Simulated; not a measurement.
## SiO2 (P3_121): O_i (8-fold void), q = 0

Aim: the structure, spin and electronic states of O_i (8-fold void) in SiO2 (P3_121) with charge 0. The model is a cell of 72 host atoms with 1 O put in.

Calculated with an electronic-structure code; plane-wave PAW DFT, r2SCAN and PBEsol; relaxation and single points of a defect supercell.

Report form: the programs' logs are mostly left out.

## Step 1: Set-up

The cell holds 73 atoms: 24 Si and 49 O. Cell: a = 9.842 Å, b = 9.842 Å, c = 10.833 Å, α = 90.0°, β = 90.0°, γ = 120.0°. It derives from SiO2 (space group P3_121). Nearest the centre at fractional (1.000, 0.173, 0.083): O73 at 0.00 Å, O54 at 2.26 Å, O6 at 2.26 Å, O59 at 2.27 Å, O7 at 2.27 Å, O13 at 2.39 Å, O44 at 2.39 Å, Si1 at 2.47 Å.

Screening for the image-charge correction: ε∞ = (2.49, 2.49, 2.52), ε0 = (4.64, 4.64, 4.86), computed on the host (DFPT, PBEsol, on the r2SCAN cell), and a cell off the functional's own equilibrium shifts the ionic part.

The cell's shortest repeat is 9.8 Å.

## Step 2: Geometry, r2SCAN

Random displacements of about 0.05 Å break the site symmetry at the start, so that the relaxation can reach a distorted minimum if there is one. Forces are taken at one point at (¼, ¼, ¼).

A first try with fixed occupations did not converge (60 cycles in all, 55 s). This run has a Fermi–Dirac width of 0.01 eV.

Input file q0.relax_smeared/input.yaml:

```yaml
crystal:
  lattice:
    - [9.84220413, 0.0, 0.0]
    - [-4.92110207, 8.52359881, 0.0]
    - [0.0, 0.0, 10.83306953]
  atoms:
    - { symbol: Si, position: [0.26551436, 0.26551436, 0.0] }
    - { symbol: Si, position: [0.0, 0.23448564, 0.33333333] }
    - { symbol: Si, position: [0.23448564, 0.0, 0.16666667] }
    - { symbol: O, position: [0.13451903, 0.2066065, 0.39229212] }
    - { symbol: O, position: [0.2933935, 0.42791253, 0.05895878] }
    - { symbol: O, position: [0.07208747, 0.36548097, 0.22562545] }
    - { symbol: O, position: [0.2066065, 0.13451903, 0.10770788] }
    - { symbol: O, position: [0.36548097, 0.07208747, 0.27437455] }
    - { symbol: O, position: [0.42791253, 0.2933935, 0.44104122] }
    - { symbol: Si, position: [0.26551436, 0.26551436, 0.5] }
    - { symbol: Si, position: [0.0, 0.23448564, 0.83333333] }
    - { symbol: Si, position: [0.23448564, 0.0, 0.66666667] }
    - { symbol: O, position: [0.13451903, 0.2066065, 0.89229212] }
    - { symbol: O, position: [0.2933935, 0.42791253, 0.55895878] }
    - { symbol: O, position: [0.07208747, 0.36548097, 0.72562545] }
    - { symbol: O, position: [0.2066065, 0.13451903, 0.60770788] }
    - { symbol: O, position: [0.36548097, 0.07208747, 0.77437455] }
    - { symbol: O, position: [0.42791253, 0.2933935, 0.94104122] }
    - { symbol: Si, position: [0.26551436, 0.76551436, 0.0] }
    - { symbol: Si, position: [0.0, 0.73448564, 0.33333333] }
    - { symbol: Si, position: [0.23448564, 0.5, 0.16666667] }
    - { symbol: O, position: [0.13451903, 0.7066065, 0.39229212] }
    - { symbol: O, position: [0.2933935, 0.92791253, 0.05895878] }
    - { symbol: O, position: [0.07208747, 0.86548097, 0.22562545] }
    - { symbol: O, position: [0.2066065, 0.63451903, 0.10770788] }
    - { symbol: O, position: [0.36548097, 0.57208747, 0.27437455] }
    - { symbol: O, position: [0.42791253, 0.7933935, 0.44104122] }
    - { symbol: Si, position: [0.26551436, 0.76551436, 0.5] }
    - { symbol: Si, position: [0.0, 0.73448564, 0.83333333] }
    - { symbol: Si, position: [0.23448564, 0.5, 0.66666667] }
    - { symbol: O, position: [0.13451903, 0.7066065, 0.89229212] }
    - { symbol: O, position: [0.2933935, 0.92791253, 0.55895878] }
    - { symbol: O, position: [0.07208747, 0.86548097, 0.72562545] }
    - { symbol: O, position: [0.2066065, 0.63451903, 0.60770788] }
    - { symbol: O, position: [0.36548097, 0.57208747, 0.77437455] }
    - { symbol: O, position: [0.42791253, 0.7933935, 0.94104122] }
    - { symbol: Si, position: [0.76551436, 0.26551436, 0.0] }
    - { symbol: Si, position: [0.5, 0.23448564, 0.33333333] }
    - { symbol: Si, position: [0.73448564, 0.0, 0.16666667] }
    - { symbol: O, position: [0.63451903, 0.2066065, 0.39229212] }
    - { symbol: O, position: [0.7933935, 0.42791253, 0.05895878] }
    - { symbol: O, position: [0.57208747, 0.36548097, 0.22562545] }
    - { symbol: O, position: [0.7066065, 0.13451903, 0.10770788] }
    - { symbol: O, position: [0.86548097, 0.07208747, 0.27437455] }
    - { symbol: O, position: [0.92791253, 0.2933935, 0.44104122] }
    - { symbol: Si, position: [0.76551436, 0.26551436, 0.5] }
    - { symbol: Si, position: [0.5, 0.23448564, 0.83333333] }
    - { symbol: Si, position: [0.73448564, 0.0, 0.66666667] }
    - { symbol: O, position: [0.63451903, 0.2066065, 0.89229212] }
    - { symbol: O, position: [0.7933935, 0.42791253, 0.55895878] }
    - { symbol: O, position: [0.57208747, 0.36548097, 0.72562545] }
    - { symbol: O, position: [0.7066065, 0.13451903, 0.60770788] }
    - { symbol: O, position: [0.86548097, 0.07208747, 0.77437455] }
    - { symbol: O, position: [0.92791253, 0.2933935, 0.94104122] }
    - { symbol: Si, position: [0.76551436, 0.76551436, 0.0] }
    - { symbol: Si, position: [0.5, 0.73448564, 0.33333333] }
    - { symbol: Si, position: [0.73448564, 0.5, 0.16666667] }
    - { symbol: O, position: [0.63451903, 0.7066065, 0.39229212] }
    - { symbol: O, position: [0.7933935, 0.92791253, 0.05895878] }
    - { symbol: O, position: [0.57208747, 0.86548097, 0.22562545] }
    - { symbol: O, position: [0.7066065, 0.63451903, 0.10770788] }
    - { symbol: O, position: [0.86548097, 0.57208747, 0.27437455] }
    - { symbol: O, position: [0.92791253, 0.7933935, 0.44104122] }
    - { symbol: Si, position: [0.76551436, 0.76551436, 0.5] }
    - { symbol: Si, position: [0.5, 0.73448564, 0.83333333] }
    - { symbol: Si, position: [0.73448564, 0.5, 0.66666667] }
    - { symbol: O, position: [0.63451903, 0.7066065, 0.89229212] }
    - { symbol: O, position: [0.7933935, 0.92791253, 0.55895878] }
    - { symbol: O, position: [0.57208747, 0.86548097, 0.72562545] }
    - { symbol: O, position: [0.7066065, 0.63451903, 0.60770788] }
    - { symbol: O, position: [0.86548097, 0.57208747, 0.77437455] }
    - { symbol: O, position: [0.92791253, 0.7933935, 0.94104122] }
    - { symbol: O, position: [1.0, 0.173454, 0.083333] }
  host:
    repeats: [2, 2, 2]
    atoms:
      - { symbol: Si, position: [0.53102872, 0.53102872, 0.0] }
      - { symbol: Si, position: [0.0, 0.46897128, 0.66666667] }
      # ... 7 more atoms of the perfect host
basis:
  ecutwfc: 500
  xc_grid: 2
hamiltonian:
  xc: r2scan
  pseudopotentials: { kind: paw, paw: { folder: soft_1 } }
kpoints:
  mp_grid: { grid: [1, 1, 1], shift: [0.25, 0.25, 0.25] }
scf:
  occupations: { method: fermi_dirac, width: 0.01 }
  max_iter: 60
output:
  forces: true
  charged_corrections:
    epsilon: [2.49, 2.49, 2.52]
    static_epsilon: [4.64, 4.64, 4.86]
    defect_position: [1.0, 0.173454, 0.083333]
relax:
  f_tol: 0.02
  max_steps: 80
  random_displacement: { amplitude: 0.05, seed: 1936 }
checkpoint:
  write: "../q0.relax_smeared.run"
  compress: false
  write_wavefunctions: true
  write_every: 100000
```

Started as:

```
$ dft run input.yaml --threads 8 --pin off --max-ram 22609MiB --backend cpu --events-out ev --progress --plain --runs-dir out
```

The job ended after 5.6 min (8 threads of Arm Neoverse V2, shared host; peak memory 2.2 GiB).

The steps of the relaxation (22 of 25):

| step | energy less that of the first step (eV) | largest force component (eV/Å) |
| --- | --- | --- |
| 1 | 0.0000 | 4.2251 |
| 2 | -2.1327 | 2.6187 |
| 3 | -3.8959 | 1.4258 |
| 4 | -4.6308 | 1.5549 |
| 6 | -5.0898 | 2.0754 |
| 7 | -5.3840 | 0.3253 |
| 8 | -5.4295 | 0.3780 |
| 9 | -5.4940 | 0.3606 |
| 10 | -5.5835 | 0.4312 |
| 11 | -5.6746 | 0.5726 |
| 12 | -5.9031 | 1.1241 |
| 14 | -5.9805 | 3.0484 |
| 15 | -6.1030 | 0.6116 |
| 16 | -6.2615 | 0.5329 |
| 17 | -6.2568 | 2.9163 |
| 18 | -6.3690 | 0.5592 |
| 19 | -6.5027 | 0.7871 |
| 20 | -6.6503 | 0.9102 |
| 22 | -6.7661 | 0.5960 |
| 23 | -6.7878 | 0.1248 |
| 24 | -6.7893 | 0.0432 |
| 25 | -6.7897 | 0.0074 |

Relaxation steps 6, 17 were tried and not accepted.

The atoms that moved most (Å, from the sites as typed, ahead of the random displacement):

| atom | dx | dy | dz | length |
| --- | --- | --- | --- | --- |
| O73 | -1.255 | 0.743 | -0.916 | 1.722 |
| O54 | 0.225 | 0.568 | -0.561 | 0.829 |
| O15 | 0.302 | -0.197 | -0.378 | 0.522 |
| O43 | -0.197 | -0.080 | 0.225 | 0.310 |
| Si11 | 0.187 | 0.017 | -0.230 | 0.297 |
| O14 | 0.208 | 0.133 | -0.144 | 0.286 |
| Si37 | -0.122 | -0.089 | 0.221 | 0.268 |
| Si30 | 0.147 | 0.007 | -0.134 | 0.199 |

The largest force component ends at 0.0074 eV/Å, within the tolerance of 0.02 eV/Å. The energy fell by 6.79 eV, counted from the randomly displaced start.

Neighbours of O73 at the end:

| atom | distance (Å) |
| --- | --- |
| O54 | 1.469 |
| Si37 | 1.645 |
| Si11 | 2.331 |
| O43 | 2.448 |
| O41 | 2.648 |
| O49 | 2.725 |
| O13 | 2.821 |
| O6 | 2.860 |

Among the bonds that opened: Si37–O54 1.61 to 2.47 Å.

Among the atoms that came to bonding distance: Si37–O73 1.65 Å (from 3.01); O54–O73 1.47 Å (from 2.26).

## Step 3: Single point on the relaxed structure

The relaxed structure is kept and the sampling changed to a 2×2×2 shifted mesh. This run also reports how far each state near the gap is spread.

The sampling is now a 2×2×2 shifted mesh.

Input file q0.point/input.yaml:

```yaml
crystal:
  checkpoint: "../q0.relax_smeared.run"
  host: checkpoint
basis:
  ecutwfc: 500
  xc_grid: 2
hamiltonian:
  xc: r2scan
  pseudopotentials: { kind: paw, paw: { folder: soft_1 } }
kpoints:
  mp_grid: { grid: [2, 2, 2], shift: [0.5, 0.5, 0.5] }
scf:
  occupations: { method: fermi_dirac, width: 0.01 }
  max_iter: 60
output:
  forces: true
  eigenvalues: true
  charged_corrections:
    epsilon: [2.49, 2.49, 2.52]
    static_epsilon: [4.64, 4.64, 4.86]
    defect_position: [1.0, 0.173454, 0.083333]
  eigenstates: { localisation: true }
  populations: true
  band_densities: [{ bands: [v1, v1] }, { bands: [c1, c1] }]
  write_density: true
  write_potential: true
  volumetric_format: npy
  elf: true
checkpoint:
  read: "../q0.relax_smeared.run"
  write: "../q0.point.run"
  compress: false
  write_wavefunctions: false
  write_every: 100000
```

Elapsed: 59 s, on 8 threads; peak memory 5.5 GiB.

Under r2SCAN at a 2×2×2 shifted mesh the largest force component on this structure is 0.01 eV/Å.

From eigenstates.tsv, first k-point; energies on the run's zero. The participation number counts the atoms that a state is spread over, of 73; bands count from 0.

| spin | band | energy (eV) | occupation | participation | largest share on | share |
| --- | --- | --- | --- | --- | --- | --- |
| both | 189 | 1.968 | 2.00 | 39.3 | O45 | 0.05 |
| both | 190 | 1.999 | 2.00 | 43.5 | O52 | 0.04 |
| both | 191 | 2.024 | 2.00 | 32.8 | O23 | 0.07 |
| both | 192 | 2.053 | 2.00 | 30.7 | O31 | 0.09 |
| both | 193 | 2.150 | 2.00 | 12.0 | O54 | 0.20 |
| both | 194 | 2.885 | 2.00 | 2.9 | O54 | 0.43 |
| both | 195 | 8.493 | 0.00 | 2.9 | O54 | 0.43 |
| both | 196 | 9.580 | 0.00 | 67.8 | O32 | 0.02 |
| both | 197 | 10.249 | 0.00 | 50.5 | O18 | 0.03 |
| both | 198 | 10.341 | 0.00 | 52.4 | O69 | 0.04 |
| both | 199 | 10.476 | 0.00 | 63.8 | O40 | 0.03 |

Under r2SCAN at the first k-point of a 2×2×2 shifted mesh, the highest filled state is spread over 3 of 73 atoms, and the lowest empty one, 5.61 eV above it, is spread over 3 of 73 atoms.

Valence electrons by atom (Löwdin), nearest atoms first, with the excess over far atoms of the same element, which can also hold differences between inequivalent host sites (the log counts sites from 0):

| atom | distance from the centre (Å) | electrons | excess |
| --- | --- | --- | --- |
| O73 | 1.72 | 6.418 | -0.373 |
| O6 | 2.28 | 6.789 | -0.002 |
| O7 | 2.28 | 6.790 | -0.001 |
| O59 | 2.29 | 6.786 | -0.005 |
| O44 | 2.43 | 6.790 | -0.001 |
| O13 | 2.48 | 6.786 | -0.005 |
| Si1 | 2.48 | 2.198 | -0.001 |
| Si39 | 2.55 | 2.201 | 0.002 |

Smooth density of the highest filled band in the bc plane at fractional x = 0.000, through the centre, with atoms of Si and O within 0.45 Å of it.

Ten steps, logarithmic in the rise over the least value, from '_' (0.0 Å⁻³) to '@' (1.1 Å⁻³), each cell a mean:
```
________________::::----::______________________________
________________..++@@%%++::____________________________
________________..++@@@@++..____________________________
______________..--====::..______________________________
______________..----::..________________________________
________________________________________________________
________________________________________________________
________________________________________________________
________________________________________________________
________________________________________________________
________________________________________________________
________________________________________________________
________________________________________________________
________________________________________________________
________________________________________________________
________________________________________________________
________________________________________________________
________________________________________________________
________________......__________________________________
__________________..____________________________________
________________________________________________________
______________..::::..__________________________________
____________..--++++--..________________________________
______________--++++--..________________________________
```
Columns run along b (9.8 Å), rows up along c (10.8 Å). Atoms in or near the plane, at fractional coordinates: Si at (0.23, 0.34), Si at (0.24, 0.81), Si at (0.73, 0.34), Si at (0.74, 0.84), O at (0.36, 0.89).

(Continued in part 2 of 2.)

[Logs are printed without paths, hosts, clocks, repeated set-up lines and the standing remarks that a program may print on its own settings, such as how far it seeks lower states.]

[Hosts, paths, dates, database ids (printed as entryN), source tags and the programs' standing remarks are cut or masked in the printed files.]

[A defect's name tells the site on which it was built; relaxed atoms can leave that site.]

[For some hosts the program warned that the k-mesh of the response run may be too coarse for force constants and the static dielectric constant; such warnings are not shown here.]
